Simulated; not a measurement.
# P_C in Rb2PtC2 (P-3m1), charge 0

One charge state (0) of a substitutional impurity in Rb2PtC2 (P-3m1), run in a cell of 40 host atoms with 1 C taken out and 1 P put in.

Method: plane-wave PAW DFT, PBEsol; relaxation and single points of a defect supercell.

## 1. Set-up

The cell holds 40 atoms: 16 Rb, 8 Pt, 15 C and 1 P. Its edges and angles: a = 10.682 Å, b = 10.682 Å, c = 10.394 Å, α = 90.0°, β = 90.0°, γ = 120.0°. It derives from Rb2PtC2 (space group P-3m1). Nearest the centre at fractional (0.500, 0.500, 0.689): P40 at 0.00 Å, C39 at 1.27 Å, Pt38 at 1.96 Å, Rb26 at 3.13 Å, Rb36 at 3.13 Å, Rb6 at 3.13 Å, Pt33 at 3.24 Å, Rb17 at 3.57 Å.

As a file:

```xyz
40
Lattice="10.6823 0.0000 0.0000 -5.3412 9.2512 0.0000 0.0000 0.0000 10.3936" Properties=species:S:1:pos:R:3 pbc="T T T"
Rb    0.0000    3.0837    1.4291
Rb    2.6706    1.5419    3.7677
Pt    0.0000    0.0000    0.0000
C     0.0000    0.0000    3.2353
C     0.0000    0.0000    1.9615
Rb    0.0000    3.0837    6.6259
Rb    2.6706    1.5419    8.9645
Pt    0.0000    0.0000    5.1968
C     0.0000    0.0000    8.4321
C     0.0000    0.0000    7.1583
Rb   -2.6706    7.7093    1.4291
Rb    0.0000    6.1674    3.7677
Pt   -2.6706    4.6256    0.0000
C    -2.6706    4.6256    3.2353
C    -2.6706    4.6256    1.9615
Rb   -2.6706    7.7093    6.6259
Rb    0.0000    6.1674    8.9645
Pt   -2.6706    4.6256    5.1968
C    -2.6706    4.6256    8.4321
C    -2.6706    4.6256    7.1583
Rb    5.3412    3.0837    1.4291
Rb    8.0117    1.5419    3.7677
Pt    5.3412    0.0000    0.0000
C     5.3412    0.0000    3.2353
C     5.3412    0.0000    1.9615
Rb    5.3412    3.0837    6.6259
Rb    8.0117    1.5419    8.9645
Pt    5.3412    0.0000    5.1968
C     5.3412    0.0000    8.4321
C     5.3412    0.0000    7.1583
Rb    2.6706    7.7093    1.4291
Rb    5.3412    6.1674    3.7677
Pt    2.6706    4.6256    0.0000
C     2.6706    4.6256    3.2353
C     2.6706    4.6256    1.9615
Rb    2.6706    7.7093    6.6259
Rb    5.3412    6.1674    8.9645
Pt    2.6706    4.6256    5.1968
C     2.6706    4.6256    8.4321
P     2.6706    4.6256    7.1583
```

Screening for the image-charge correction: ε∞ = (3.53, 3.53, 15.04), ε0 = (6.22, 6.22, 25.74), computed on the host (DFPT, PBEsol).

The cell's shortest repeat is 10.4 Å.

The run is spin-polarised, with the moment locked to 1 μB.

## 2. Geometry, PBEsol

The atoms start from small random displacements, which break the site symmetry. Forces are taken at one point at (¼, ¼, ¼). The electron count is odd, so at least one spin is unpaired; this run locks the moment at 1 μB.

Input file q0_M1.relax/input.yaml:

```yaml
crystal:
  lattice:
    - [5.34116339, 3.0e-08, 0.0]
    - [-2.67058172, 4.62558317, 0.0]
    - [0.0, 0.0, 5.19680481]
  atoms:
    - { symbol: Rb, position: [0.33333333, 0.66666667, 0.27499644] }
    - { symbol: Rb, position: [0.66666667, 0.33333333, 0.72500356] }
    - { symbol: Pt, position: [0.0, 0.0, 0.0] }
    - { symbol: C, position: [0.0, 0.0, 0.62256141] }
    - { symbol: C, position: [0.0, 0.0, 0.37743859] }
  supercell: [2, 2, 2]
  defects: [{ substitution: { at: 39, symbol: P } }]
basis:
  ecutwfc: 420
  xc_grid: 2
hamiltonian:
  xc: pbesol
kpoints:
  mp_grid: { grid: [1, 1, 1], shift: [0.25, 0.25, 0.25] }
magnetization:
  spin_polarized: true
  initial_magnetization: 1
  spin_locking: { lock_magnetization: hard }
scf:
  occupations: { method: fixed }
  max_iter: 100
output:
  forces: true
  charged_corrections: { epsilon: [3.53, 3.53, 15.04], static_epsilon: [6.22, 6.22, 25.74] }
relax:
  f_tol: 0.02
  max_steps: 80
  random_displacement: { seed: 1796 }
checkpoint:
  write: "../q0_M1.relax.run"
  compress: false
  write_wavefunctions: true
  write_every: 100000
```

The run is started by

```
dft run input.yaml --threads 2 --pin off --max-ram 3768MiB --backend cpu --events-out ev --progress --plain --runs-dir out
```

Numbers of over 12 decimals in the logs are rounded to 6 here.

What it wrote:

```text
[... repeated set-up lines and file paths are left out, and long positions are rounded to six places ...]
Engine: dft, aarch64-unknown-linux-gnu
Pseudopotentials: kind: paw
Pseudopotential: Rb, paw, valence charge 9, recommended cutoff 420 eV (normal), Rb.paw
Pseudopotential: Pt, paw, valence charge 18, recommended cutoff 420 eV (normal), Pt.paw
Pseudopotential: C, paw, valence charge 4, recommended cutoff 420 eV (normal), C.paw
Pseudopotential: P, paw, valence charge 5, recommended cutoff 420 eV (normal), P.paw
Functional definition: PBEsol
  exchange = pbesol_x
  correlation = pbesol_c
Crystal: 40 atoms, lattice volume = 1027.138 Å³
Basis set: ecut = 420 eV, 20021 PW (Γ), exchange–correlation on 144×144×144 points (8 copies of the dense FFT grid, shifted against one another)
Bands: 217, of which v1, the nominal top of the filled ones, is band 177 counted from 1 (176 counted from 0)
Symmetry: 1 space group operations
k-points: 1
Non-local potential: Rb, projectors of the file, l = 0: 3, l = 1: 2, l = 2: 2
Non-local potential: Pt, projectors of the file, l = 0: 3, l = 1: 2, l = 2: 2, l = 3: 1
Non-local potential: C, projectors of the file, l = 0: 2, l = 1: 2, l = 2: 1
Non-local potential: P, projectors of the file, l = 0: 2, l = 1: 2, l = 2: 2
PAW form: soft (Blöchl's): semilocal exchange-correlation on the pseudo side does not see the compensation charge
PAW frozen core: Rb, regenerated for the run's functional, and the local potential with it (the file was generated under x = pbe(κ = 0.804, μ = 0.219515), c = pbe(β = 0.066725))
PAW frozen core: Pt, regenerated for the run's functional, and the local potential with it (the file was generated under x = pbe(κ = 0.804, μ = 0.219515), c = pbe(β = 0.066725))
PAW frozen core: C, regenerated for the run's functional, and the local potential with it (the file was generated under x = pbe(κ = 0.804, μ = 0.219515), c = pbe(β = 0.066725))
PAW frozen core: P, regenerated for the run's functional, and the local potential with it (the file was generated under x = pbe(κ = 0.804, μ = 0.219515), c = pbe(β = 0.066725))
PAW one-centre angular grid: Rb, 110 points (default); XC on 64 Gauss nodes
PAW one-centre angular grid: Pt, 590 points (default); XC on 64 Gauss nodes
PAW one-centre angular grid: C, 110 points (default); XC on 64 Gauss nodes
PAW one-centre angular grid: P, 110 points (default); XC on 64 Gauss nodes
Initial density: superposition of atomic densities (chi_scale 0.1, normalization cell, long waves kept (reshape's long-wave potential 0.03 eV rms))
Starting moments: Σ|m| = 1 μB on 40 of 40 sites
Initial wavefunctions: pseudopotential atomic-orbital guess
Functional: x = pbesol(κ = 0.804, μ = 0.123457), c = pbesol(β = 0.046)
SCF iter   1: F=—  HF=-155025.889038 eV  |F-HF|=—  |Δ(HF+E_count)|=         —  Δρ=7.25e-2 (↑7.17e-2 ↓7.25e-2)  dr2=3.78e2  dr2_m=2.64e-2  M=1.000 μB ∫|m|=1.011 μB  β_m=0.30  ethr=3.10e-3  ⟨swp⟩=6.0  Hψ=1575  notcnv=0  defer=68
preconditioner: auto → Resta (q_TF=auto, 2.283 Å⁻¹)  ε∞=4.3  [insulator: Δε(μ)=0.023 eV  Ē_g=10.066 eV  n_scr=210 (ndim 8)  ℏωp=18.2 eV  f_vac=0.000  ε∞_Penn≈4.3]
spin=Collinear: Resta preconditioning applied to the charge; magnetization (m = ρ↑ − ρ↓) channel mixes plain (no charge-response kernel on spin).
SCF iter   2: F=—  HF=-154976.464581 eV  |F-HF|=—  |Δ(HF+E_count)|=    4.94e1  Δρ=2.04e-2 (↑1.98e-2 ↓2.04e-2)  dr2=1.29e1  dr2_m=1.45e-2  M=1.000 μB ∫|m|=1.011 μB  β_m=0.30  ethr=3.10e-3  ⟨swp⟩=4.0  Hψ=999  notcnv=0  defer=75
SCF iter   3: F=—  HF=-154974.566243 eV  |F-HF|=—  |Δ(HF+E_count)|=    1.90e0  Δρ=1.37e-2 (↑1.34e-2 ↓1.37e-2)  dr2=5.35e0  dr2_m=8.45e-3  M=1.000 μB ∫|m|=1.016 μB  β_m=0.57  ethr=3.10e-3  ⟨swp⟩=2.0  Hψ=552  notcnv=0  defer=74
SCF iter   4: F=—  HF=-154973.456099 eV  |F-HF|=—  |Δ(HF+E_count)|=    1.11e0  Δρ=3.09e-3 (↑3.09e-3 ↓2.98e-3)  dr2=5.21e-1  dr2_m=6.80e-4  M=1.000 μB ∫|m|=1.048 μB  β_m=0.57  ethr=1.52e-3  ⟨swp⟩=2.5  Hψ=738  notcnv=0  defer=77
SCF iter   5: F=—  HF=-154973.452305 eV  |F-HF|=—  |Δ(HF+E_count)|=   3.79e-3  Δρ=1.36e-3 (↑1.31e-3 ↓1.36e-3)  dr2=1.20e-1  dr2_m=2.27e-4  M=1.000 μB ∫|m|=1.056 μB  β_m=0.66  ethr=1.48e-4  ⟨swp⟩=4.0  Hψ=805  notcnv=0  defer=77
SCF iter   6: F=—  HF=-154973.493774 eV  |F-HF|=—  |Δ(HF+E_count)|=   4.15e-2  Δρ=6.07e-4 (↑6.02e-4 ↓6.07e-4)  dr2=3.21e-2  dr2_m=2.47e-5  M=1.000 μB ∫|m|=1.063 μB  β_m=0.73  ethr=3.41e-5  ⟨swp⟩=3.5  Hψ=625  notcnv=0  defer=77
SCF iter   7: F=—  HF=-154973.513091 eV  |F-HF|=—  |Δ(HF+E_count)|=   1.93e-2  Δρ=3.49e-4 (↑3.49e-4 ↓3.49e-4)  dr2=1.02e-2  dr2_m=2.19e-6  M=1.000 μB ∫|m|=1.067 μB  β_m=0.69  ethr=9.11e-6  ⟨swp⟩=4.0  Hψ=660  notcnv=0  defer=77
SCF iter   8: F=—  HF=-154973.516117 eV  |F-HF|=—  |Δ(HF+E_count)|=   3.03e-3  Δρ=1.51e-4 (↑1.51e-4 ↓1.50e-4)  dr2=1.80e-3  dr2_m=1.32e-6  M=1.000 μB ∫|m|=1.067 μB  β_m=0.74  ethr=2.88e-6  ⟨swp⟩=3.0  Hψ=775  notcnv=0  defer=77
SCF iter   9: F=—  HF=-154973.518701 eV  |F-HF|=—  |Δ(HF+E_count)|=   2.58e-3  Δρ=6.58e-5 (↑6.58e-5 ↓6.42e-5)  dr2=3.12e-4  dr2_m=5.79e-7  M=1.000 μB ∫|m|=1.067 μB  β_m=0.73  ethr=5.10e-7  ⟨swp⟩=3.0  Hψ=636  notcnv=0  defer=77
SCF iter  10: F=—  HF=-154973.518853 eV  |F-HF|=—  |Δ(HF+E_count)|=   1.52e-4  Δρ=2.85e-5 (↑2.85e-5 ↓2.84e-5)  dr2=5.56e-5  dr2_m=1.02e-7  M=1.000 μB ∫|m|=1.067 μB  β_m=0.71  ethr=8.84e-8  ⟨swp⟩=3.0  Hψ=705  notcnv=0  defer=77
SCF iter  11: F=—  HF=-154973.518873 eV  |F-HF|=—  |Δ(HF+E_count)|=   1.98e-5  Δρ=1.36e-5 (↑1.36e-5 ↓1.34e-5)  dr2=1.15e-5  dr2_m=3.04e-8  M=1.000 μB ∫|m|=1.067 μB  β_m=0.71  ethr=2.83e-9  ⟨swp⟩=5.0  Hψ=1350  notcnv=0
SCF iter  12: F=-154973.518877 eV  HF=-154973.518877 eV  |F-HF|=1.15e-7  |Δ(HF+E_count)|=   4.51e-6  Δρ=6.49e-6 (↑6.49e-6 ↓5.70e-6)  dr2=2.36e-6  dr2_m=3.05e-8  M=1.000 μB ∫|m|=1.066 μB  ethr=2.83e-9  ⟨swp⟩=4.0  Hψ=1219  notcnv=0
SCF 1 converged in 12 iterations: F = -154973.518877 eV  dr2 = 2.36e-6
  greatest PAW one-centre occupation: 1.000 electrons in one spin orbital (limit 2), on the Pt atom at site 32 (counted from 0), in its partial waves of l = 0
relax step   1: F+E_penalty+E_count = -154973.51887737 eV  Δ(F+E_penalty+E_count) = +0.000e0 eV  max|allowed force component| = 4.452e1 eV/Å  Δτ_max = 0.0000 Å  (12 SCF iters, dr2 threshold 1.00e-5 eV, accepted)
[... the SCF cycles and remarks between the steps are left out from here to the last step ...]
relax step   2: F+E_penalty+E_count = -154980.88524843 eV  Δ(F+E_penalty+E_count) = -7.366e0 eV  max|allowed force component| = 1.368e1 eV/Å  Δτ_max = 0.1944 Å  (8 SCF iters, dr2 threshold 1.00e-4 eV, accepted)
[...]
SCF iter   6: F=—  HF=-154982.544458 eV  |F-HF|=—  |Δ(HF+E_count)|=   1.96e-7  Δρ=2.06e-6 (↑2.02e-6 ↓2.06e-6)  dr2=3.02e-7  dr2_m=3.95e-10  M=1.000 μB ∫|m|=1.111 μB  β_m=0.73  ethr=2.37e-10  ⟨swp⟩=3.0  Hψ=782  notcnv=0  defer=77
SCF iter   7: F=-154982.544458 eV  HF=-154982.544458 eV  |F-HF|=2.50e-9  |Δ(HF+E_count)|=   8.18e-8  Δρ=8.11e-7 (↑7.89e-7 ↓8.11e-7)  dr2=4.52e-8  dr2_m=1.01e-10  M=1.000 μB ∫|m|=1.111 μB  ethr=2.83e-11  ⟨swp⟩=3.0  Hψ=1492  notcnv=0
SCF 12 converged in 7 iterations: F = -154982.544458 eV  dr2 = 4.52e-8
relax step  12: F+E_penalty+E_count = -154982.54445772 eV  Δ(F+E_penalty+E_count) = -8.194e-5 eV  max|allowed force component| = 5.979e-3 eV/Å  Δτ_max = 0.0084 Å  (7 SCF iters, accepted)
NSCF: frozen V_eff on 1 k-points
the band table was solved once a step of the walk had ended and its energy, with any forces and stress, was formed, with the checks that follow a solve (2047 applications of the Hamiltonian). They found nothing against the state; [...]
SCF converged after 7 iterations
Stability checked in part: among states of this total moment the steps that led to this state did not find it unstable. No probe was made; neither looks for a lower state of another moment (fixed_total_moment; see scf.lower_state_search)
Magnetization: 1.0000 μB (177.0000 up, 176.0000 down)
Absolute magnetization: 1.1125 μB (∫|ρ↑−ρ↓|, with the PAW one-centre terms)
Spin contamination: 0.0034 ħ² per cell (⟨S²⟩ above its minimum at these occupations)
Per-site moments (μB) at R_I (Å): [(0.0025292, 1.288932), (0.00129415, 1.281145), (0.000430376, 0.807666), [... 37 left out ...]
Free energy (F): -154982.544458 eV
Harris-Foulkes:  -154982.544458 eV  (|F-HF|=2.50e-9)
Internal energy: -154982.544458 eV  (E = F + TS)
E sigma→0 (E₀):  -154982.544458 eV
Fermi energy:    7.142457 (↑ 7.142457, ↓ 5.861588) eV
--- Per-component energies (eV) ---
  E_band       = -4369.905007
  E_kinetic    = 9593.456379
  E_local      = -36609.191428  (includes V_loc(G=0)·N_el)
  E_nonlocal   = 4867.672123
  E_hartree    = 13189.261500
  E_xc         = -4923.930218
  E_vxc        = -5544.474157  (∫ρ·V_xc dr)
  E_paw        = -117623.778268  (= ΣΔE_a)
  E_vpaw       = -3055.892396  (= ΣTr[D̂ρ^β])
  E_aug_tail   = 0.001678  (compensation charges beyond the density's cutoff)
  E_ewald      = -23480.673410
  E_core_change = 4.637185  (= ΣΔE_core)
  E_smearing   = -0.000000  (= −TS)
  E_closure    = 0.000000  (closes the sum)
  Σ components = -154982.544458   (vs F -154982.544458, Δ=0.00e0)
--- Forces (eV/Å), atoms counted from 1 ---
  atom   1  Rb    -0.00022856     0.00006052    -0.00036858
  atom   2  Rb    -0.00004650     0.00097497     0.00008403
  atom   3  Pt    -0.00001089    -0.00045717    -0.00006199
  atom   4  C      0.00026056    -0.00025769    -0.00039969
  atom   5  C      0.00002117    -0.00005069     0.00069231
  atom   6  Rb     0.00103893     0.00115880     0.00085853
  atom   7  Rb     0.00000742     0.00033155     0.00020679
  atom   8  Pt    -0.00048744     0.00042336    -0.00010158
  atom   9  C     -0.00018210    -0.00020963     0.00026115
  atom  10  C      0.00030378    -0.00011247    -0.00036215
  atom  11  Rb    -0.00004822     0.00014457     0.00010095
  atom  12  Rb    -0.00037833     0.00040921    -0.00077790
  atom  13  Pt    -0.00068097    -0.00033278     0.00013397
  atom  14  C     -0.00032858    -0.00006134     0.00020147
  atom  15  C     -0.00021584    -0.00012344    -0.00011947
  atom  16  Rb    -0.00012625    -0.00004583    -0.00005589
  atom  17  Rb     0.00007740    -0.00066181    -0.00025667
  atom  18  Pt     0.00090348    -0.00053270    -0.00002103
  atom  19  C     -0.00032187    -0.00018947    -0.00002822
  atom  20  C     -0.00025094     0.00001876     0.00022811
  atom  21  Rb    -0.00009302     0.00047933    -0.00005138
  atom  22  Rb    -0.00014348    -0.00000848    -0.00027417
  atom  23  Pt     0.00002098     0.00041359    -0.00020525
  atom  24  C     -0.00049301     0.00001866    -0.00056440
  atom  25  C      0.00017235     0.00001184     0.00047813
  atom  26  Rb    -0.00023802     0.00033149     0.00019015
  atom  27  Rb     0.00007458    -0.00019780     0.00012019
  atom  28  Pt     0.00042431     0.00009048     0.00023145
  atom  29  C      0.00022484     0.00034962     0.00043661
  atom  30  C     -0.00015887    -0.00016728    -0.00037813
  atom  31  Rb    -0.00006503    -0.00031491    -0.00024204
  atom  32  Rb     0.00003708     0.00013432     0.00018487
  atom  33  Pt    -0.00163595    -0.00057168     0.00006376
  atom  34  C      0.00016857     0.00107100    -0.00246459
  atom  35  C      0.00094874     0.00083147    -0.00073849
  atom  36  Rb    -0.00060485    -0.00045180    -0.00052312
  atom  37  Rb    -0.00041713    -0.00075815     0.00040795
  atom  38  Pt     0.00187906    -0.00011561     0.00381971
  atom  39  C      0.00041574    -0.00108944    -0.00597960
  atom  40  P      0.00015947    -0.00053728     0.00524214
  max |Σ_I F_I| component: 3.21e-5 eV/Å
--- Band table (eV) ---
  k-point 0 ↑: bands = ["-91.3691", "-91.1172", "-90.9945", "-90.9810", [... 209 left out ...] "11.5106", "11.5342", "11.5595", "11.6489"]
  k-point 0 ↓: bands = ["-91.3311", "-91.1005", "-90.9945", "-90.9806", [... 209 left out ...] "11.5254", "11.5507", "11.5777", "11.6613"]
--- Relaxed structure (12 steps of the walk, 12 accepted, 0 SCFs on fresh bases) ---
  F+E_penalty+E_count = -154982.54445772 eV   max|allowed force component| = 5.979e-3 eV/Å
  atoms:
    - { symbol: Rb, position: [0.171197, 0.333414, 0.139545] }
    - { symbol: Rb, position: [0.336795, 0.168504, 0.361342] }
    - { symbol: Pt, position: [-0.006566, -0.002392, -0.002313] }
    - { symbol: C, position: [0.003478, 0.002246, 0.308821] }
    - { symbol: C, position: [-0.003232, -0.000166, 0.186045] }
    - { symbol: Rb, position: [0.134634, 0.318352, 0.645819] }
    - { symbol: Rb, position: [0.323797, 0.151167, 0.859095] }
    - { symbol: Pt, position: [0.008076, 0.001114, 0.497229] }
    - { symbol: C, position: [-0.003089, -0.002631, 0.808895] }
    - { symbol: C, position: [0.005162, -0.002382, 0.686250] }
    - { symbol: Rb, position: [0.167281, 0.835146, 0.140766] }
    - { symbol: Rb, position: [0.331534, 0.667770, 0.381783] }
    - { symbol: Pt, position: [0.000275, 0.501331, 0.005709] }
    - { symbol: C, position: [0.001511, 0.497108, 0.317093] }
    - { symbol: C, position: [0.004750, 0.500226, 0.194231] }
    - { symbol: Rb, position: [0.167076, 0.827581, 0.642800] }
    - { symbol: Rb, position: [0.328857, 0.668586, 0.877671] }
    - { symbol: Pt, position: [-0.007342, 0.495582, 0.505535] }
    - { symbol: C, position: [-0.006769, 0.499801, 0.817087] }
    - { symbol: C, position: [-0.011116, 0.497378, 0.694255] }
    - { symbol: Rb, position: [0.673111, 0.324289, 0.146006] }
    - { symbol: Rb, position: [0.832526, 0.164880, 0.355555] }
    - { symbol: Pt, position: [0.500055, -0.004652, 0.006394] }
    - { symbol: C, position: [0.499021, -0.001358, 0.317685] }
    - { symbol: C, position: [0.499620, -0.006839, 0.194913] }
    - { symbol: Rb, position: [0.656055, 0.341918, 0.644391] }
    - { symbol: Rb, position: [0.828494, 0.169916, 0.877577] }
    - { symbol: Pt, position: [0.498582, 0.007297, 0.505941] }
    - { symbol: C, position: [0.499938, 0.002265, 0.817581] }
    - { symbol: C, position: [0.498697, 0.008553, 0.694932] }
    - { symbol: Rb, position: [0.658629, 0.815219, 0.140034] }
    - { symbol: Rb, position: [0.848913, 0.672214, 0.358991] }
    - { symbol: Pt, position: [0.496134, 0.472372, -0.012968] }
    - { symbol: C, position: [0.519625, 0.495209, 0.291179] }
    - { symbol: C, position: [0.507341, 0.477826, 0.170337] }
    - { symbol: Rb, position: [0.689456, 0.878681, 0.633255] }
    - { symbol: Rb, position: [0.828863, 0.666208, 0.857723] }
    - { symbol: Pt, position: [0.518121, 0.514515, 0.472867] }
    - { symbol: C, position: [0.489779, 0.489847, 0.809190] }
    - { symbol: P, position: [0.468583, 0.549742, 0.669113] }
```

Run time: 8.7 min. Hardware: 2 threads of Arm Neoverse V1, shared host; peak memory 2.5 GiB.

Step by step:

```
step  energy less that of the first step (eV)  largest force component (eV/Å)
   1                                   0.0000                         44.5194
   2                                  -7.3664                         13.6837
   3                                  -8.4971                          3.4673
   4                                  -8.8063                          0.8402
   5                                  -8.9102                          0.7776
   6                                  -8.9974                          0.2820
   7                                  -9.0061                          0.1779
   8                                  -9.0153                          0.2029
   9                                  -9.0231                          0.0435
  10                                  -9.0249                          0.0603
  11                                  -9.0255                          0.0223
  12                                  -9.0256                          0.0060
```

The atoms that moved most (Å, from the sites as typed, ahead of the random displacement, the mean shift of all atoms taken out):

```
atom      dx      dy      dz  length
 P40  -0.591   0.461  -0.209   0.778
Rb36   0.012   0.420  -0.049   0.423
 C35   0.208  -0.204  -0.196   0.351
Pt38   0.127   0.135  -0.287   0.341
 C34   0.246  -0.043  -0.214   0.329
Pt33   0.117  -0.255  -0.140   0.313
 Rb6  -0.251  -0.138   0.082   0.298
Rb12  -0.014   0.011   0.196   0.196
```

Final coordinates:

```xyz
40
Lattice="10.6823 0.0000 0.0000 -5.3412 9.2512 0.0000 0.0000 0.0000 10.3936" Properties=species:S:1:pos:R:3 pbc="T T T"
Rb    0.0480    3.0845    1.4504
Rb    2.6977    1.5589    3.7556
Pt   -0.0574   -0.0221   -0.0240
C     0.0252    0.0208    3.2098
C    -0.0336   -0.0015    1.9337
Rb   -0.2622    2.9451    6.7124
Rb    2.6515    1.3985    8.9291
Pt    0.0803    0.0103    5.1680
C    -0.0189   -0.0243    8.4073
C     0.0679   -0.0220    7.1326
Rb   -2.6737    7.7261    1.4631
Rb   -0.0251    6.1777    3.9681
Pt   -2.6748    4.6379    0.0593
C    -2.6390    4.5988    3.2957
C    -2.6211    4.6277    2.0188
Rb   -2.6355    7.6561    6.6810
Rb   -0.0581    6.1852    9.1222
Pt   -2.7254    4.5847    5.2543
C    -2.7418    4.6237    8.4925
C    -2.7753    4.6013    7.2158
Rb    5.4583    3.0001    1.5175
Rb    8.0127    1.5253    3.6955
Pt    5.3666   -0.0430    0.0665
C     5.3380   -0.0126    3.3019
C     5.3736   -0.0633    2.0258
Rb    5.1820    3.1631    6.6975
Rb    7.9427    1.5719    9.1212
Pt    5.2870    0.0675    5.2586
C     5.3284    0.0210    8.4976
C     5.2816    0.0791    7.2229
Rb    2.6815    7.5417    1.4555
Rb    5.4780    6.2188    3.7312
Pt    2.7769    4.3700   -0.1348
C     2.9058    4.5813    3.0264
C     2.8674    4.4205    1.7704
Rb    2.6718    8.1288    6.5818
Rb    5.2959    6.1632    8.9148
Pt    2.7866    4.7599    4.9148
C     2.6156    4.5317    8.4104
P     2.0693    5.0858    6.9545
```

The largest force component ends at 0.0060 eV/Å, within the tolerance of 0.02 eV/Å. The energy fell by 9.03 eV, counted from the randomly displaced start.

Neighbours of P40 at the end:

```
atom  distance (Å)
 C39         1.651
Pt38         2.187
Rb36         3.124
 Rb6         3.174
Rb17         3.230
Pt33         3.454
Rb26         3.668
Rb12         3.808
```

(Part 1 of 2 ends here.)

[Logs are printed without paths, hosts, clocks, repeated set-up lines and the standing remarks that a program may print on its own settings, such as how far it seeks lower states.]

[Hosts, paths, dates, database ids (printed as entryN), source tags and the programs' standing remarks are cut or masked in the printed files.]

[A defect's name tells the site on which it was built; relaxed atoms can leave that site.]

[For some hosts the program warned that the k-mesh of the response run may be too coarse for force constants and the static dielectric constant; such warnings are not shown here.]
